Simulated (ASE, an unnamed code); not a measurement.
**How settings change the result for Al2Pt(331) slab (72 atoms)**

One fixed geometry of Al2Pt(331) slab (72 atoms) is solved on a ladder of settings. A setting counts as converged where the r.m.s. difference of forces stays under 1 % of the r.m.s. force.

Main program and level: unnamed code; Kohn-Sham DFT, PBE, PAW (set soft_2), plane waves.

This is a report of a sequence of runs, with most program output left out.

The database entry behind the starting cell differs from later determinations by our own check (0.1 to 0.3 % short, probably kX units), so it need not match the best structure at ambient conditions.

## Step 1: Starting point

The cell holds 72 atoms: 24 Pt and 48 Al. Cell: a = 12.537 Å, b = 9.345 Å, c = 22.169 Å, α = 90.0°, β = 90.0°, γ = 77.1°. It derives from Al2Pt (fluorite-type). Fluorite-type Al2Pt (a = 5.91 Å), (331) slab of 8 repeat layers, 3 x 1 surface cells, 12 Å of vacuum; atoms within 3.25 Å of the bottom held; not relaxed, displaced by a Gaussian of 0.02 Å. Vacuum lies along c.

Before any run, some limits are plain. The levels lack spin–orbit coupling, which is large for the heavy elements here.

## Step 2: Plane-wave single point

The first run fixes the reference, at a cutoff of 420 eV.

input.yaml

```yaml
crystal:
  lattice:
    - [12.537, 0.0, 0.0]
    - [2.0895, 9.10792, 0.0]
    - [0.0, 0.0, 22.16885]
  atoms:
    - { symbol: Pt, position: [0.33384, 0.98892, 0.28589] }
    - { symbol: Al, position: [0.14078, 0.14969, 0.26993] }
    - { symbol: Al, position: [0.19493, 0.83161, 0.30156] }
    - { symbol: Pt, position: [0.44077, 0.35411, 0.34769] }
    - { symbol: Al, position: [0.91501, 0.51879, 0.33313] }
    - { symbol: Al, position: [0.96701, 0.19698, 0.36218] }
    - { symbol: Pt, position: [0.21034, 0.72462, 0.40955] }
    - { symbol: Al, position: [0.35138, 0.88443, 0.3934] }
[... 60 atom lines left out ...]
    - { symbol: Al, position: [0.49232, 0.04499, 0.66949] }
    - { symbol: Pt, position: [0.73793, 0.56859, 0.71574] }
    - { symbol: Al, position: [0.54439, 0.72568, 0.69882] }
    - { symbol: Al, position: [0.26435, 0.41084, 0.72908] }
kpoints:
  mp_grid: { grid: [2, 2, 1] }
hamiltonian:
  xc: pbe
scf:
  occupations: { method: methfessel_paxton, width: 0.15 }
output:
  forces: true
  populations: true
  dos:
    method: { smearing: { sigma: 0.08 } }
    de: 0.1
    projected: { site_lists: { Al: [Al], Pt: [Pt] } }
  eigenvalues: true
  write_density: true
  write_potential: true
  volumetric_format: npy
  elf: true
```

On the command line:

```console
> dft run input.yaml --threads 4 --pin off --max-ram 8192MiB --backend cpu --events-out ev --progress --plain --runs-dir out
```

Wall time 4 min (4 threads of AMD EPYC 7R43, shared host); peak memory 5.6 GiB; 15 min of CPU time.

The program notes that it cut back its work space to fit the memory limit and the exchange-correlation potential is rough where the density is thin.

Read from the output:

| Quantity | Value |
| --- | --- |
| free energy | -326395.8193 eV |
| free energy per atom | -4533.2753 eV/atom |
| SCF cycles | 9 |
| r.m.s. force component | 0.2323 eV/Å |
| longest force | 0.7393 eV/Å |
| Fermi energy | 3.372 eV |
| levels partly filled by over 2 per cent | 20 |
| potential in mid-vacuum, over the Fermi level | 4.431 eV |
| potential 4.5 Å over the upper face | 4.43 eV |
| potential 4.5 Å under the lower face | 4.43 eV |
| spilling of the projection | 0.007368 |

The r.m.s. force component of 0.23 eV/Å sets the scale for the differences below.

## Step 3: Accuracy high

The program's preset is set to high. The cutoff stays at 420 eV, so this doesn't test the plane-wave basis.

input.yaml, the sections that differ from step 2:

```yaml
output:
  forces: true
  populations: true
  dos:
    method: { smearing: { sigma: 0.15 } }
    de: 0.1
    projected: { site_lists: { Al: [Al], Pt: [Pt] } }
  eigenvalues: true
accuracy: high
# crystal, kpoints, hamiltonian, scf: as in step 2
```

Elapsed: 3.9 min, on 4 threads; peak memory 5.8 GiB; 15 min of CPU time.

Forces differ from the reference by 0.015 meV/Å r.m.s., 0.0063 % of their size, well within a tolerance of 1 %.

## Step 4: Γ point alone

Dropping to Γ tests how far the cell itself samples the zone.

input.yaml, the sections that differ from step 3:

```yaml
kpoints:
  mp_grid: { grid: [1, 1, 1] }
output:
  forces: true
  populations: true
  dos:
    method: { smearing: { sigma: 0.08 } }
    de: 0.1
    projected: { site_lists: { Al: [Al], Pt: [Pt] } }
  eigenvalues: true
# crystal, hamiltonian, scf: as in step 3
# accuracy: removed
```

The job ended after 52 s (4 threads; peak memory 2.8 GiB).

Forces differ from the reference by 113 meV/Å r.m.s., 48 % of their size, far over a tolerance of 1 %; the energy by +34 meV/atom. The setting is coarser than the default on purpose.

## Step 5: Cutoff 250 eV

The basis is cut, and this run measures the price in accuracy. It goes from 420 to 250 eV.

Changes to input.yaml since step 4:

```diff
@@ -8,3 +8,3 @@
 kpoints:
-  mp_grid: { grid: [1, 1, 1] }
+  mp_grid: { grid: [2, 2, 1] }
 hamiltonian:
@@ -21 +21,3 @@
   eigenvalues: true
+basis:
+  ecutwfc: "250 eV"
```

Run time: 1.7 min. Hardware: 4 threads; peak memory 6.8 GiB.

The program notes that the cutoff lies under the one recommended for these potentials.

Forces differ from the reference by 38 meV/Å r.m.s., 16 % of their size, far over a tolerance of 1 %; the energy by +599 meV/atom. The setting is coarser than the default on purpose.

## Step 6: The ladder side by side

Differences are against the plane-wave reference (Kohn-Sham DFT, PBE, PAW (set soft_2), plane waves), whose r.m.s. force component is 0.232 eV/Å. Energies are set beside the reference only for runs with its functional, potentials and electron count. Times are for 4 threads of AMD EPYC 7R43, shared host. The reference's time includes ELF and grids, which some other runs skip.

| run | Δ force, r.m.s. (meV/Å) | share of r.m.s. force (%) | Δ energy (meV/atom) | cycles | time | host memory (GiB) |
| --- | --- | --- | --- | --- | --- | --- |
| reference | - | - | - | 9 | 4 min | 5.6 |
| accuracy high | 0.015 | 0.0063 | 0 | 8 | 3.9 min | 5.8 |
| Γ point alone | 113 | 48.5 | 33.8 | 10 | 52 s | 2.8 |
| cutoff 250 eV | 37.5 | 16.2 | 599 | 10 | 1.7 min | 6.8 |

## Step 7: What the reference run shows

The comparisons rest on this run, so its electronic structure is set out here.

Length of the force by element:

| element | coordination | atoms | mean length of the force (eV/Å) | spread | least | most |
| --- | --- | --- | --- | --- | --- | --- |
| Al | all | 48 | 0.364 | 0.159 | 0.110 | 0.739 |
| Pt | all | 24 | 0.387 | 0.139 | 0.0718 | 0.630 |

Löwdin charges by element (they lack the spilled electrons, 0.059 e an atom on average):

```
element  coordination  atoms  mean charge (e)  spread    least    most
     Al           all     48           0.0057  0.0315  -0.0556  0.0771
     Pt           all     24            0.165   0.027    0.116   0.194
```

States in the cell by windows of 1 eV, zero at the Fermi level; the larger projections on atomic orbitals stand beside the total:

```
from (eV)  to (eV)  total  Pt d  Al p  Al s  Pt s
      -18      -10    0.0   0.0   0.0   0.0   0.0
      -10       -9    4.7   0.0   1.0   2.0   1.6
       -9       -8   10.4   0.3   3.4   3.9   2.8
       -8       -7   16.4   1.7   5.8   5.4   3.4
       -7       -6   17.8   4.6   5.1   5.9   2.1
       -6       -5   51.7  25.8  10.2  14.4   0.7
       -5       -4   75.9  56.3  15.5   1.9   1.7
       -4       -3  114.8  97.3  10.4   2.4   3.7
       -3       -2   33.1  19.2   7.5   4.2   1.8
       -2       -1   26.0   7.1  11.8   4.6   1.6
       -1        0   32.4   5.8  20.6   3.7   0.9
        0        1   29.8   3.9  20.5   3.0   0.6
        1        2   22.2   2.0  15.3   2.1   0.4
        2        3   18.5   1.7  10.6   3.5   0.4
        3        4   35.0   3.4  12.9  11.3   2.1
```

The curve was stored every 0.10 eV, coarse against its broadening of 0.08 eV, so these counts are rough.

The stored curve holds about 383 of the 576 electrons; the rest, give or take the few that broadening carries across the Fermi level, lie in deeper levels below its range.

The levels nearest the highest filled one (over half full), pooled over k-points and spins:

| level less the highest filled one (eV) | occupation |
| --- | --- |
| -0.0708 | 1.78 |
| -0.0465 | 1.59 |
| -0.0443 | 1.57 |
| -0.0412 | 1.54 |
| -0.0024 | 1.14 |
| 0 | 1.11 |
| 0.0101 | 0.996 |
| 0.0302 | 0.771 |
| 0.0312 | 0.76 |
| 0.0354 | 0.715 |
| 0.0393 | 0.673 |
| 0.053 | 0.533 |

Planar average of the electrostatic potential energy along the normal, with the Fermi level as zero, after a running mean with a triangular window 4 Å wide at its base:

| height (Å) | potential energy (eV) |
| --- | --- |
| 0.0 | 4.43 |
| 0.6 | 4.43 |
| 1.3 | 4.43 |
| 1.9 | 4.43 |
| 2.5 | 4.41 |
| 3.1 | 4.35 |
| 3.8 | 3.99 |
| 4.4 | 3.08 |
| 5.0 | 1.41 |
| 5.6 | -0.81 |
| 6.4 | -3.57 |
| 6.9 | -5.00 |
| 7.5 | -5.78 |
| 8.1 | -5.99 |
| 8.9 | -6.06 |
| 9.5 | -6.03 |
| 10.0 | -6.01 |
| 10.6 | -6.01 |
| 11.4 | -6.01 |
| 12.0 | -6.07 |
| 12.6 | -6.06 |
| 13.2 | -6.09 |
| 13.9 | -5.97 |
| 14.5 | -5.85 |
| 15.1 | -5.24 |
| 15.7 | -4.01 |
| 16.4 | -1.43 |
| 17.0 | 0.87 |
| 17.6 | 2.71 |
| 18.2 | 3.82 |
| 18.9 | 4.32 |
| 19.5 | 4.40 |
| 20.1 | 4.42 |
| 20.7 | 4.43 |
| 21.4 | 4.43 |
| 22.0 | 4.43 |

Valence density in the ca plane at fractional y = 0.195, with atoms of Al and Pt within 0.2 Å of it. It is the smooth field of the valence electrons, not physical close to the nuclei.

Values in units of 1e0 e/Å³, 13 rows by 16 columns, each cell a mean:
```
0.0 0.1 0.2 0.1 0.3 0.9 0.5 0.2 0.4 6.9 3.8 0.1 0.0 0.0 0.0 0.0
0.1 0.2 0.2 0.2 0.2 0.3 0.2 0.1 0.1 0.8 0.5 0.1 0.0 0.0 0.0 0.0
0.1 0.2 0.3 0.2 0.2 0.2 0.1 0.0 0.1 0.2 0.1 0.0 0.0 0.0 0.0 0.0
0.1 0.2 0.2 0.2 0.2 0.4 0.2 0.1 0.2 0.9 0.5 0.1 0.0 0.0 0.0 0.0
0.0 0.1 0.2 0.1 0.3 0.9 0.5 0.2 0.5 7.2 3.4 0.1 0.0 0.0 0.0 0.0
0.1 0.1 0.2 0.2 0.2 0.5 0.3 0.1 0.3 2.3 1.1 0.1 0.0 0.0 0.0 0.0
0.1 0.2 0.2 0.2 0.2 0.2 0.1 0.0 0.1 0.2 0.2 0.0 0.0 0.0 0.0 0.0
0.1 0.2 0.2 0.2 0.2 0.3 0.2 0.1 0.1 0.3 0.2 0.0 0.0 0.0 0.0 0.0
0.0 0.1 0.2 0.1 0.3 0.7 0.4 0.2 0.4 4.8 2.2 0.1 0.0 0.0 0.0 0.0
0.0 0.1 0.2 0.1 0.3 0.6 0.4 0.2 0.4 5.2 2.4 0.1 0.0 0.0 0.0 0.0
0.1 0.2 0.2 0.2 0.2 0.2 0.2 0.1 0.1 0.3 0.2 0.0 0.0 0.0 0.0 0.0
0.1 0.2 0.2 0.2 0.2 0.2 0.1 0.0 0.1 0.2 0.2 0.0 0.0 0.0 0.0 0.0
0.1 0.1 0.2 0.2 0.2 0.5 0.3 0.1 0.2 2.3 1.3 0.1 0.0 0.0 0.0 0.0
```
Columns run along c (16.0 Å, from fractional 0.22 to 0.95 of the cell), rows up along a (12.5 Å). Atoms in or near the plane, at fractional coordinates: Al at (0.36, 0.97), Pt at (0.65, 0.97), Al at (0.36, 0.64), Pt at (0.65, 0.63), Al at (0.36, 0.30), Pt at (0.65, 0.30).

ELF in the ca plane at fractional y = 0.195, with atoms of Al and Pt within 0.2 Å of it. It is the smooth field of the valence electrons, not physical close to the nuclei.

Ten even steps from '0' (0.00) to '9' (0.68), each cell a mean:
```
34540213865555688777579997445432100000000000
45663115865555677666568986444432100000000000
77777777778776654334555554443210000000000000
46876666666787531112456665431000000000000000
15875555531134320001356765421000000000000000
46876655655576421012456665421000000000000000
77777777778887653234555555443110000000000000
55664226875555677566568875444321000000000000
34540213865555688777579996445432100000000000
45663115865555677666568985444431100000000000
77777777777776654334555555543210000000000000
46876665666777531112456666532100000000000000
14875555531124320001357776421000000000000000
36876555655567531112356776531000000000000000
77777777778887654334555555543110000000000000
55664225875555677566567875444321000000000000
34551113875555688777579996445432100000000000
44563115875555687666569985444321100000000000
76677777778876654334555554443210000000000000
46876666666677531112456665431000000000000000
14875555531124320001356775421000000000000000
36876655665677531011356665431000000000000000
77777777778887653234455555443210000000000000
55664226875555677566568875444321100000000000
```
Columns run along c (16.0 Å, from fractional 0.28 to 1.00 of the cell), rows up along a (12.5 Å). Atoms in or near the plane, at fractional coordinates: Al at (0.36, 0.97), Pt at (0.65, 0.97), Al at (0.36, 0.64), Pt at (0.65, 0.63), Al at (0.36, 0.30), Pt at (0.65, 0.30).

Mean Löwdin charges: Al +0.01, Pt +0.17 e (they miss 0.74 % of the electrons, so they add up to more than the cell's charge). Among metals such projection charges depend strongly on the orbitals used and are no measure of ionicity. Within 0.4 eV of the Fermi level the largest share is Al p (70 % of the projected weight). The potential stands 4.43 eV above the Fermi level over the upper face and 4.43 eV under the lower one, a reading of the work function, with no dipole correction.

## Step 8: Local order

Bonds and neighbours are counted at the geometry of the runs.

Normalised to the volume that the atoms fill. g(r), total and by pair (bins of 0.1 Å):

```
r (Å)  total  Al-Al  Al-Pt  Pt-Pt
 2.35   0.00   0.00   0.00   0.00
 2.45   0.21   0.00   0.47   0.00
 2.55  10.30   0.00  23.10   0.00
 2.65   0.93   0.00   2.10   0.00
 2.75   0.00   0.00   0.00   0.00
 2.85   0.05   0.12   0.00   0.00
 2.95   5.52  12.40   0.00   0.00
 3.05   0.47   1.06   0.00   0.00
 3.15   0.00   0.00   0.00   0.00
 3.25   0.00   0.00   0.00   0.00
 3.35   0.00   0.00   0.00   0.00
 3.45   0.00   0.00   0.00   0.00
 3.55   0.00   0.00   0.00   0.00
 3.65   0.00   0.00   0.00   0.00
 3.75   0.00   0.00   0.00   0.00
 3.85   0.00   0.00   0.00   0.00
 3.95   0.00   0.00   0.00   0.00
 4.05   0.05   0.12   0.00   0.00
 4.15   6.46   9.51   0.00  20.00
 4.25   2.12   3.30   0.00   5.84
 4.35   0.00   0.00   0.00   0.00
 4.45   0.00   0.00   0.00   0.00
 4.55   0.00   0.00   0.00   0.00
 4.65   0.00   0.00   0.00   0.00
 4.75   0.00   0.00   0.00   0.00
 4.85   3.96   0.00   8.90   0.00
 4.95   3.87   0.00   8.70   0.00
 5.05   0.65   1.46   0.00   0.00
 5.15   1.81   4.07   0.00   0.00
 5.25   0.00   0.00   0.00   0.00
 5.35   0.00   0.00   0.00   0.00
 5.45   0.00   0.00   0.00   0.00
 5.55   0.00   0.00   0.00   0.00
 5.65   0.00   0.00   0.00   0.00
 5.75   0.00   0.00   0.00   0.00
 5.85   0.67   1.01   0.00   2.02
 5.95   1.21   1.81   0.00   3.62
 6.05   0.00   0.00   0.00   0.00
 6.15   0.00   0.00   0.00   0.00
 6.25   0.00   0.00   0.00   0.00
 6.35   0.24   0.00   0.55   0.00
 6.45   3.95   0.00   8.88   0.00
 6.55   1.57   3.33   0.20   0.00
 6.65   2.41   5.42   0.00   0.00
```

Local excerpt of 14 atoms (numbers count through the whole input) about Al24, which bears the longest force among the free atoms; x, y, z are measured from there.

| atom | x | y | z | distance (Å) | Löwdin charge (e) | Fx | Fy | Fz (eV/Å) |
| --- | --- | --- | --- | --- | --- | --- | --- | --- |
| Al24 | 0.00 | 0.00 | 0.00 | 0.00 | 0.07 | -0.01 | 0.23 | -0.70 |
| Pt46 | 2.08 | 1.45 | -0.39 | 2.56 | 0.13 | 0.05 | -0.25 | -0.24 |
| Pt19 | -0.01 | -1.92 | -1.72 | 2.58 | 0.15 | 0.03 | -0.02 | 0.06 |
| Pt70 | -2.10 | 1.45 | -0.36 | 2.58 | 0.12 | -0.03 | -0.25 | -0.47 |
| Al47 | 0.01 | 2.88 | -0.72 | 2.97 | 0.00 | -0.14 | -0.25 | -0.09 |
| Al68 | -2.10 | -0.50 | -2.10 | 3.01 | 0.01 | 0.17 | 0.29 | 0.47 |
| Al44 | 2.12 | -0.49 | -2.10 | 3.02 | 0.01 | -0.33 | 0.26 | 0.31 |
| Al72 | 4.17 | 0.02 | -0.06 | 4.17 | 0.07 | 0.11 | 0.25 | -0.52 |
| Al48 | -4.20 | -0.02 | -0.07 | 4.20 | 0.07 | 0.15 | 0.38 | -0.46 |
| Al15 | 0.01 | -0.93 | -4.10 | 4.21 | 0.01 | -0.07 | -0.17 | 0.16 |
| Al21 | 2.08 | -3.37 | -1.41 | 4.21 | 0.01 | -0.12 | 0.38 | 0.00 |
| Al42 | 2.11 | 2.41 | -2.76 | 4.23 | 0.01 | -0.09 | -0.30 | 0.18 |
| Al66 | -2.11 | 2.39 | -2.77 | 4.23 | 0.02 | 0.12 | -0.07 | 0.38 |
| Al45 | -2.11 | -3.39 | -1.43 | 4.24 | 0.00 | 0.05 | 0.32 | -0.11 |

## Step 9: Summary of results

- free energy per atom: -4533.2753 eV/atom
- r.m.s. force component: 0.2323 eV/Å
- potential in mid-vacuum, over the Fermi level: 4.431 eV
- wall time of the 4 DFT runs: 11 min

**Reading.** Tightening the reference moves its forces by 0.0063 % with the preset high at the same cutoff, within the tolerance. No finished run tests a higher cutoff or a denser k-mesh on its own, so convergence there is open, and in a cell without a clear gap sampling can be the largest error. Of the other numerical variants, cutoff 250 eV (16 %) and Γ point alone (48 %) lie over 1 %.

20 levels are partly filled, by over 2 % (on the run's k-points), as in a metal. The potential stands 4.43 eV above the Fermi level over the upper face and 4.43 eV under the lower one, a reading of the work function, with no dipole correction.

What to keep in mind: The geometry was built by rule, was displaced at random and isn't relaxed at this level: its force components are 0.23 eV/Å r.m.s.

[Logs are printed without paths, hosts, clocks, repeated set-up lines and the standing remarks that a program may print on its own settings, such as how far it seeks lower states.]

[Hosts, paths, dates, database ids (printed as entryN), source tags and the programs' standing remarks are cut or masked in the printed files.]
